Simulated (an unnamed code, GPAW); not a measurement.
# MnH2O2 (model structure): what the settings do to the optical spectrum

Aim: to see which settings the spectrum of MnH2O2 (model structure) depends on. The cell was made here by substitution or stacking, whether or not such a phase is known. The cell is first relaxed with the unnamed code.

Main program and level: GPAW 26.7.0; DFT, LDA, plane-wave PAW (GPAW data sets), scalar-relativistic, RPA, optical limit.

### 1. The structure

The cell holds 5 atoms: 1 Mn, 2 O and 2 H. Cell: a = 3.131 Å, b = 3.131 Å, c = 31.711 Å, α = 90.0°, β = 90.0°, γ = 60.0°. All Mg replaced by Mn in a single layer of MgH2O2. Vacuum lies along c. The height across the vacuum is the one that the program set for its solve, not the one typed.

### 2. Relaxation

Spectra hang on bond lengths, so the cell is first brought to its minimum.

This step: DFT, LDA, plane-wave PAW, default files, scalar-relativistic, relaxation (unnamed code).

input.yaml

```yaml
crystal:
  lattice:
    - [3.1310853705, -3.0e-10, 0.0]
    - [1.56554269, 2.7115994695, 0.0]
    - [0.0, 0.0, 19.9770838]
  atoms:
    - { symbol: Mn, position: [0.3333333333, 0.3333333333, 0.5], spin: 4.0 }
    - { symbol: O, position: [3.33333e-05, 3.33333e-05, 0.5520372] }
    - { symbol: O, position: [0.6666333333, 0.6666333333, 0.4479628] }
    - { symbol: H, position: [0.9717333333, 0.9717333333, 0.5990063] }
    - { symbol: H, position: [0.6949333333, 0.6949333333, 0.4009937] }
  periodic: [true, true, false]
magnetization:
  spin_polarized: true
kpoints:
  mp_grid: { grid: [8, 8, 1] }
scf:
  occupations: { method: fermi_dirac, width: 0.05 }
hamiltonian:
  xc: lda
output:
  forces: true
  stress: true
relax:
  f_tol: 0.02
  max_steps: 50
  cell: {}
```

Command:

```bash
dft run input.yaml --threads 1 --pin off --max-ram 4096MiB --backend cpu --events-out ev --progress --plain --runs-dir out
```

Numbers of over 12 decimals in the logs are rounded to 6 here.

What it wrote:

```text
[...]
- [3.225418, 0.000399565, 0]
    - [1.613055, 2.793095, 0]
    - [0, 0, 31.711429]
  atoms:
    - { symbol: Mn, position: [0.333333, 0.3333333333, 0.314982] }
    - { symbol: O, position: [3.092986242023405e-5, 3.092986242023339e-5, 0.347758] }
    - { symbol: O, position: [0.666636, 0.666636, 0.282207] }
    - { symbol: H, position: [1.000046, 1.000046, 0.378422] }
    - { symbol: H, position: [0.666620, 0.666620, 0.251543] }
[key lines of the parts left out:]
SCF converged after 8 iterations
Magnetization: 4.9877 μB (16.9939 up, 12.0061 down)
Free energy (F): -4982.621863 eV
Fermi energy:    -1.914324 eV
P = ½ c Tr σ = 0.0150 N/m
```

Wall time 2 min (1 thread of Arm Neoverse V1, shared host); peak memory 0.6 GiB.

With the open boundary the program solves in a cell lengthened to 31.7 Å along the normal; volumes below are of that cell.

Step by step:

```csv
step,energy less that of the first step (eV),largest force component (eV/Å),volume (Å³)
1,0.0000,1.2022,269.24
2,-0.0642,0.2587,275.37
3,-0.0780,0.1598,282.34
4,-0.0818,0.0677,283.09
5,-0.0816,0.0378,283.43
6,-0.0817,0.0071,283.36
7*,-0.1002,0.0103,283.36
8,-0.0994,0.0237,284.97
9,-0.0988,0.0004,285.66
10*,-0.1011,0.0007,285.66
```

Relaxation steps marked * repeat the geometry before them on a plane-wave basis chosen anew for their cell, so energy and pressure can jump there.

The run keeps the 4 symmetry operations that it works with, so distortions that break them were not tested.

```csv
cell as run,before,after,change
a (Å),3.131,3.225,+3.0 %
b (Å),3.131,3.225,+3.0 %
γ (°),60.00,59.99,-0.0 %
```

The atoms that moved most (Å, along periodic axes as changes of fractional coordinates times the final cell, across vacuum about the mean position):

```csv
atom,dx,dy,dz,length
H5,-0.137,-0.079,-0.034,0.162
H4,0.137,0.079,0.034,0.162
```

The relaxed structure:

```cif
data_structure
_symmetry_space_group_name_H-M 'P 1'
_symmetry_Int_Tables_number 1
_cell_length_a 3.2254
_cell_length_b 3.2254
_cell_length_c 31.7114
_cell_angle_alpha 90.000
_cell_angle_beta 90.000
_cell_angle_gamma 59.986
_cell_volume 285.66
loop_
_atom_site_label
_atom_site_type_symbol
_atom_site_fract_x
_atom_site_fract_y
_atom_site_fract_z
_atom_site_occupancy
Mn1 Mn 0.33333 0.33333 0.31498 1
O2 O 0.00003 0.00003 0.34776 1
O3 O 0.66664 0.66664 0.28221 1
H4 H 0.00005 0.00005 0.37842 1
H5 H 0.66662 0.66662 0.25154 1
```

The relaxation ends with a largest force component of 6.6e-4 eV/Å.

### 3. Ground state

The self-consistent density comes first; it also tells whether there is a gap, which decides the occupations and the need for a Drude term.

This step: DFT, LDA, plane-wave PAW (GPAW data sets), scalar-relativistic, ground state (GPAW 26.7.0).

The cell differs from the one that the last finished run ended in (c 31.711 → 19.977 Å).

gs.py

```python
from ase import Atoms
from ase.dft.bandgap import bandgap
from gpaw import GPAW, PW, FermiDirac

atoms = Atoms(['Mn', 'O', 'O', 'H', 'H'],
              cell=[[3.225187808508, -0.000000002942, 0.000000000000],
                    [1.612593906802, 2.793094572673, 0.000000000000],
                    [0.000000000000, 0.000000000000, 19.977083800000]],
              scaled_positions=[[0.333333333333, 0.333333333333, 0.500000000000],
                                [0.000000000000, 0.000000000000, 0.552026894400],
                                [0.666666666667, 0.666666666667, 0.447973105600],
                                [0.000000000000, 0.000000000000, 0.600702705100],
                                [0.666666666667, 0.666666666667, 0.399297294900]],
              pbc=[True, True, False])
atoms.set_initial_magnetic_moments([4.0, 0.0, 0.0, 0.0, 0.0])
atoms.calc = GPAW(mode=PW(450), xc='LDA', kpts={'size': (8, 8, 1), 'gamma': True},
                  occupations=FermiDirac(0.05), maxiter=150, txt='gs.txt')
print('energy (eV)', atoms.get_potential_energy())
print('Fermi level (eV)', atoms.calc.get_fermi_level())
print('valence electrons', atoms.calc.get_number_of_electrons())
print('gap (eV)', bandgap(atoms.calc, output=None)[0])
print('direct gap (eV)', bandgap(atoms.calc, direct=True, output=None)[0])
print('moments', atoms.get_magnetic_moments().round(3).tolist())
atoms.calc.write('gs.gpw')
```

Command:

```bash
OMP_NUM_THREADS=1 python gs.py
```

What it wrote:

```text
__  _  _
 | _ |_)|_||  |
 |__||  | ||/\| - 26.7.0

Versions:
  Python: 3.12.14
  ASE:    3.29.0
  Numpy:  2.5.5
  Scipy:  1.18.1
  Libxc:  7.0.0

Input parameters:
  mode=PW(ecut=450.000000),
  kpts=MonkhorstPack(size=(8, 8, 1), gamma=True),
  maxiter=150,
  occupations=Occupations(name='fermi-dirac', width=0.05, fixmagmom=False),
  xc=XC(name='LDA')

Diagonalizing LCAO Hamiltonian
Converting LCAO to pw mode

       H
[...]
|          9 |        -6.513 |     1.000 |        -5.507 |     1.000 |
[...]
|         21 |         2.468 |     0.000 |         2.967 |     0.000 |
|         22 |         3.755 |     0.000 |         4.027 |     0.000 |

No gap
No difference between direct/indirect transitions
vacuum-level: 1.715  # V

--- standard output ---
energy (eV) -32.341725
Fermi level (eV) -0.257545
valence electrons 29.0
gap (eV) 0.0
direct gap (eV) 0.0
moments [4.306, 0.082, 0.082, 0.007, 0.007]
[key lines of the parts left out:]
Converged in 13 steps
Free energy:     -32.345141
dipole moment: (-17.425730, -10.060750, 0.000014)  # |e|*Ang
```

Numbers from this step:

```
energy       : -32.34 eV
Fermi energy : -0.2575 eV
electrons    : 29
site moments : 4.306, 0.082, 0.082, 0.007, 0.007 μB
```

There are states at the Fermi level within the smearing, so the occupations stay smeared and the carriers get a Drude term.

### 4. Bands for the response

At the fixed density, many empty bands are solved on the mesh of the response, since the spectrum sums over them.

This step: DFT, LDA, plane-wave PAW (GPAW data sets), scalar-relativistic, bands at fixed density (GPAW 26.7.0).

nscf.py

```python
from ase.dft.bandgap import bandgap
from gpaw import GPAW, FermiDirac

calc = GPAW('gs.gpw').fixed_density(kpts={'size': (18, 18, 1), 'gamma': True}, nbands=62, convergence={'bands': 56},
                                    occupations=FermiDirac(0.05), txt='nscf.txt')
print('gap (eV)', bandgap(calc, output=None)[0])
print('direct gap (eV)', bandgap(calc, direct=True, output=None)[0])
print('top band over the Fermi level (eV)', min(calc.get_eigenvalues(kpt=k)[55] for k in range(len(calc.get_ibz_k_points()))) - calc.get_fermi_level())
calc.write('full.gpw', mode='all')
```

Command:

```bash
OMP_NUM_THREADS=1 python nscf.py
```

What it wrote:

```text
Diagonalizing LCAO Hamiltonian
Converting LCAO to pw mode
convergence criteria:
- Maximum integral of absolute [eigenst]ate change: 4e-08 eV^2 / valence electron
maximum number of iterations: 150

SCF iterations
|iter     |      energy | eigst |  dens |  magmom |
|iter:   1||             | +3.47 |       |  +4.9819|
|iter:   2||             | +2.18 |       |  +4.9819|
|iter:   3||             | +1.17 |       |  +4.9819|
[...]
|iter:  12||             | -6.45 |       |  +4.9819|
|iter:  13||             | -7.05 |       |  +4.9819|
|iter:  14||             | -7.65c|       |  +4.9819|
SCF steps: 14
  __  _  _
 | _ |_)|_||  |
 |__||  | ||/\| - 26.7.0

Versions:
  Python: 3.12.14
  ASE:    3.29.0
  Numpy:  2.5.5
  Scipy:  1.18.1
  Libxc:  7.0.0

Input parameters:
  mode=PW(ecut=450.000000),
  convergence={'bands': 56},
  gpts=array([16, 16, 98]),
  kpts=MonkhorstPack(size=(18, 18, 1), gamma=True),
  maxiter=150,
  nbands=62,
  occupations=Occupations(name='fermi-dirac', width=0.05, fixmagmom=False),
  parallel={},
  xc=XC(name='LDA')

--- standard output ---
gap (eV) 0.0
direct gap (eV) 0.0
top band over the Fermi level (eV) 18.981304
```

### 5. Dielectric function, RPA

Transitions between filled and empty bands, summed over the zone, give the optical response, so mesh, band count and broadening shape it.

The induced potential is part of this response.

This step: DFT, LDA, plane-wave PAW (GPAW data sets), scalar-relativistic, RPA, optical limit (GPAW 26.7.0).

df.py

```python
from gpaw.response.df import DielectricFunction

df = DielectricFunction('full.gpw', frequencies={'type': 'nonlinear', 'domega0': 0.03, 'omega2': 8},
                        ecut=50,
                        eta=0.15,
                        nbands=56,
                        truncation='2D',
                        rate=0.05,
                        txt='df.txt')
for direction in ['x', 'y', 'z']:
    df.get_polarizability(xc='RPA', direction=direction, filename=f'df_{direction}.csv')
```

Command:

```bash
OMP_NUM_THREADS=1 python df.py
```

What it wrote:

```text
Using integrator: PointIntegrator
NonLinearFrequencyDescriptor(from 0.000 to 102.839 eV, 543 points)
Nonperiodic BCs:  [False False  True]
Using integrator: PointIntegrator
NonLinearFrequencyDescriptor(from 0.000 to 102.839 eV, 543 points)
Nonperiodic BCs:  [False False  True]
Using integrator: PointIntegrator

Calculating chi0 body with:
    Ground state adapter containing:
    Number of spins: 2
    Number of kpoints: 324
    Number of irreducible kpoints: 37
    Number of completely occupied states: 12
    Number of partially occupied states: 19

[...]
Integral kind: spectral function wings

Calculating drude chi0 with:
    Number of frequency points:543
    Plasma frequency decay rate: 0.05 eV

    Ground state adapter containing:
    Number of spins: 2
    Number of kpoints: 324
    Number of irreducible kpoints: 37
    Number of completely occupied states: 12
    Number of partially occupied states: 19

Symmetries of q_c:
    Direct symmetries (Uq -> q): 6
    Indirect symmetries (TUq -> q): 6
In total 12 allowed symmetries.

37 groups of equivalent kpoints. 88.580247% reduction.

Integral kind: intraband
Plasma frequency:
[[0.74-0.j 0.  +0.j 0.  +0.j]
 [0.  +0.j 0.74-0.j 0.  +0.j]
 [0.  +0.j 0.  +0.j 0.01+0.j]]
```

This step gave:

| Item | Value |
| --- | --- |
| strongest absorbance peak | 14.12 eV |
| peak absorbance | 7.057 % |

Table of absorbance of the free sheet, E ∥ x or y by photon energy; read off at these points:

```csv
photon energy (eV),"absorbance of the free sheet, E ∥ x or y (%)"
0.50,1.17
1.00,0.720
1.50,0.604
2.00,0.611
2.50,0.723
3.00,0.668
3.50,0.692
4.00,1.09
4.50,1.44
5.00,1.97
5.50,3.10
6.00,2.74
6.50,3.05
7.00,4.12
7.50,5.09
7.73,5.52
8.00,4.83
8.50,4.62
9.00,3.41
9.50,3.11
10.00,3.45
10.50,4.01
11.00,4.09
11.50,4.46
12.00,4.57
12.50,5.28
13.00,5.63
13.50,5.62
14.00,6.51
14.13,7.06
14.50,5.35
15.00,4.89
15.50,5.28
15.93,5.74
16.00,5.65
16.50,5.11
17.00,4.24
17.50,4.36
18.00,3.99
18.50,3.76
```

### 6. Local-field cutoff, 20 eV

The size of the dielectric matrix is changed.

df.py

```python
from gpaw.response.df import DielectricFunction

df = DielectricFunction('full.gpw', frequencies={'type': 'nonlinear', 'domega0': 0.03, 'omega2': 8},
                        ecut=20,
                        eta=0.15,
                        nbands=56,
                        truncation='2D',
                        rate=0.05,
                        txt='df.txt')
for direction in ['z']:
    df.get_polarizability(xc='RPA', direction=direction, filename=f'df_{direction}.csv')
```

Command:

```bash
OMP_NUM_THREADS=1 python df.py
```

What it wrote:

```text
Using integrator: PointIntegrator
NonLinearFrequencyDescriptor(from 0.000 to 102.839 eV, 543 points)
Nonperiodic BCs:  [False False  True]
Using integrator: PointIntegrator
NonLinearFrequencyDescriptor(from 0.000 to 102.839 eV, 543 points)
Nonperiodic BCs:  [False False  True]
Using integrator: PointIntegrator

Calculating chi0 body with:
    Ground state adapter containing:
    Number of spins: 2
    Number of kpoints: 324
    Number of irreducible kpoints: 37
    Number of completely occupied states: 12
    Number of partially occupied states: 19

[...]
Integral kind: spectral function wings

Calculating drude chi0 with:
    Number of frequency points:543
    Plasma frequency decay rate: 0.05 eV

    Ground state adapter containing:
    Number of spins: 2
    Number of kpoints: 324
    Number of irreducible kpoints: 37
    Number of completely occupied states: 12
    Number of partially occupied states: 19

Symmetries of q_c:
    Direct symmetries (Uq -> q): 6
    Indirect symmetries (TUq -> q): 6
In total 12 allowed symmetries.

37 groups of equivalent kpoints. 88.580247% reduction.

Integral kind: intraband
Plasma frequency:
[[0.74-0.j 0.  +0.j 0.  +0.j]
 [0.  +0.j 0.74-0.j 0.  +0.j]
 [0.  +0.j 0.  +0.j 0.01+0.j]]
```

The local-field cutoff is low, so local fields may not be converged.

The Im polarisability per area has structure finer than the step of the table below, so its rows give means over 0.5 eV, whole bins alone (the curve runs from 0.305 to 19.0 eV). Peaks (eV: height): base run 0.88: 0.254, 2.55: 0.256, 4.38: 0.141, 15.05: 0.223, 17.50: 0.250; local-field cutoff, 20 eV 0.88: 0.249, 2.55: 0.252, 4.38: 0.138, 13.95: 0.217, 17.39: 0.267.

The runs together. Im polarisability per area against photon energy; means over each step:

```csv
photon energy (eV),base run (Å),"local-field cutoff, 20 eV (Å)"
1.0,0.220,0.214
1.5,0.142,0.137
2.0,0.156,0.151
2.5,0.227,0.222
3.0,0.161,0.157
3.5,0.137,0.133
4.0,0.114,0.111
4.5,0.123,0.121
5.0,0.0788,0.0773
5.5,0.0564,0.0553
6.0,0.0446,0.0435
6.5,0.0501,0.0483
7.0,0.0479,0.0454
7.5,0.0481,0.0448
8.0,0.0620,0.0581
8.5,0.0909,0.0841
9.0,0.0881,0.0812
9.5,0.0855,0.0812
10.0,0.0887,0.0860
10.5,0.101,0.100
11.0,0.122,0.121
11.5,0.138,0.135
12.0,0.171,0.161
12.5,0.176,0.165
13.0,0.179,0.170
13.5,0.196,0.190
14.0,0.211,0.209
14.5,0.209,0.199
15.0,0.218,0.202
15.5,0.200,0.182
16.0,0.182,0.169
16.5,0.174,0.173
17.0,0.183,0.200
17.5,0.238,0.255
18.0,0.215,0.225
18.5,0.191,0.196
```

### 7. Carrier damping, 0.01 eV

The Drude term's damping is changed.

df.py

```python
from gpaw.response.df import DielectricFunction

df = DielectricFunction('full.gpw', frequencies={'type': 'nonlinear', 'domega0': 0.03, 'omega2': 8},
                        ecut=50,
                        eta=0.15,
                        nbands=56,
                        truncation='2D',
                        rate=0.01,
                        txt='df.txt')
for direction in ['x']:
    df.get_polarizability(xc='RPA', direction=direction, filename=f'df_{direction}.csv')
```

Command:

```bash
OMP_NUM_THREADS=1 python df.py
```

What it wrote:

```text
Using integrator: PointIntegrator
NonLinearFrequencyDescriptor(from 0.000 to 102.839 eV, 543 points)
Nonperiodic BCs:  [False False  True]
Using integrator: PointIntegrator
NonLinearFrequencyDescriptor(from 0.000 to 102.839 eV, 543 points)
Nonperiodic BCs:  [False False  True]
Using integrator: PointIntegrator

Calculating chi0 body with:
    Ground state adapter containing:
    Number of spins: 2
    Number of kpoints: 324
    Number of irreducible kpoints: 37
    Number of completely occupied states: 12
    Number of partially occupied states: 19

[...]
Integral kind: spectral function wings

Calculating drude chi0 with:
    Number of frequency points:543
    Plasma frequency decay rate: 0.01 eV

    Ground state adapter containing:
    Number of spins: 2
    Number of kpoints: 324
    Number of irreducible kpoints: 37
    Number of completely occupied states: 12
    Number of partially occupied states: 19

Symmetries of q_c:
    Direct symmetries (Uq -> q): 6
    Indirect symmetries (TUq -> q): 6
In total 12 allowed symmetries.

37 groups of equivalent kpoints. 88.580247% reduction.

Integral kind: intraband
Plasma frequency:
[[0.74-0.j 0.  +0.j 0.  +0.j]
 [0.  +0.j 0.74-0.j 0.  +0.j]
 [0.  +0.j 0.  +0.j 0.01+0.j]]
```

The runs together. Table of absorbance of the free sheet by photon energy; read off at these points:

```csv
photon energy (eV),base run (%),"carrier damping, 0.01 eV (%)"
0.50,1.17,1.01
1.00,0.720,0.677
1.50,0.604,0.585
2.00,0.611,0.600
2.50,0.723,0.716
3.00,0.668,0.664
3.50,0.692,0.689
4.00,1.09,1.08
4.50,1.44,1.43
5.00,1.97,1.97
5.50,3.10,3.10
6.00,2.74,2.74
6.50,3.05,3.05
7.00,4.12,4.12
7.50,5.09,5.09
7.73,5.52,5.52
8.00,4.83,4.83
8.50,4.62,4.62
9.00,3.41,3.41
9.50,3.11,3.11
10.00,3.45,3.45
10.50,4.01,4.01
11.00,4.09,4.09
11.50,4.46,4.46
12.00,4.57,4.57
12.50,5.28,5.27
13.00,5.63,5.63
13.50,5.62,5.62
14.00,6.51,6.51
14.13,7.06,7.05
14.50,5.35,5.35
15.00,4.89,4.89
15.50,5.28,5.28
15.93,5.74,5.74
16.00,5.65,5.65
16.50,5.11,5.11
17.00,4.24,4.24
17.50,4.36,4.36
18.00,3.99,3.99
18.50,3.76,3.76
```

The strongest peak stays at 14.1 eV.

### 8. One more variant

In this try the input is made faulty on purpose, to show what that does.

df.py: that of step 7 with these lines changed.

```diff
@@ -7,5 +7,5 @@
                         truncation='2D',
-                        rate=0.01,
+                        rate=0.05,
                         txt='df.txt')
-for direction in ['x']:
+for direction in ['w']:
     df.get_polarizability(xc='RPA', direction=direction, filename=f'df_{direction}.csv')
```

Command:

```bash
OMP_NUM_THREADS=1 python df.py
```

What it wrote:

```text
Using integrator: PointIntegrator
NonLinearFrequencyDescriptor(from 0.000 to 102.839 eV, 543 points)
Nonperiodic BCs:  [False False  True]
Using integrator: PointIntegrator
NonLinearFrequencyDescriptor(from 0.000 to 102.839 eV, 543 points)
Nonperiodic BCs:  [False False  True]
Using integrator: PointIntegrator

Calculating chi0 body with:
    Ground state adapter containing:
    Number of spins: 2
    Number of kpoints: 324
    Number of irreducible kpoints: 37
    Number of completely occupied states: 12
    Number of partially occupied states: 19

    Linear response parametrization:
    q_c: [0.0, 0.0, 0.0]
    Number of frequency points: 543
    Planewave cutoff: 50.0
    Number of bands: 56
    Number of planewaves: 137
    Broadening (eta): 0.15

Integrating chi0 body.

Symmetries of q_c:
    Direct symmetries (Uq -> q): 6
    Indirect symmetries (TUq -> q): 6
In total 12 allowed symmetries.

37 groups of equivalent kpoints. 88.580247% reduction.

Integral kind: spectral function

Calculating chi0 optical extensions with:
    Ground state adapter containing:
    Number of spins: 2
    Number of kpoints: 324
    Number of irreducible kpoints: 37
    Number of completely occupied states: 12
    Number of partially occupied states: 19

    Linear response parametrization:
    Number of frequency points: 543
    Planewave cutoff: 50.0
    Number of bands: 56
    Number of planewaves: 137
    Broadening (eta): 0.15
Integrating chi0 head and wings.

Symmetries of q_c:
    Direct symmetries (Uq -> q): 6
    Indirect symmetries (TUq -> q): 6
In total 12 allowed symmetries.

37 groups of equivalent kpoints. 88.580247% reduction.

Integral kind: spectral function wings

Calculating drude chi0 with:
    Number of frequency points:543
    Plasma frequency decay rate: 0.05 eV

    Ground state adapter containing:
    Number of spins: 2
    Number of kpoints: 324
    Number of irreducible kpoints: 37
    Number of completely occupied states: 12
    Number of partially occupied states: 19

Symmetries of q_c:
    Direct symmetries (Uq -> q): 6
    Indirect symmetries (TUq -> q): 6
In total 12 allowed symmetries.

37 groups of equivalent kpoints. 88.580247% reduction.

Integral kind: intraband
Plasma frequency:
[[0.74-0.j 0.  +0.j 0.  +0.j]
 [0.  +0.j 0.74-0.j 0.  +0.j]
 [0.  +0.j 0.  +0.j 0.01+0.j]]

--- standard output ---
[traceback left out]
KeyError: 'w'
```

The run ended with an error.

The fault put into the input: a direction that is no axis.

The cure is to go back to the base run's input.

(Continued in part 2 of 2.)

[Machine, clock and banner lines and Python warnings are left out of the logs.]

[Logs are printed without paths, hosts, clocks, repeated set-up lines and the standing remarks that a program may print on its own settings, such as how far it seeks lower states.]

[Hosts, paths, dates, database ids (printed as entryN), source tags and the programs' standing remarks are cut or masked in the printed files.]
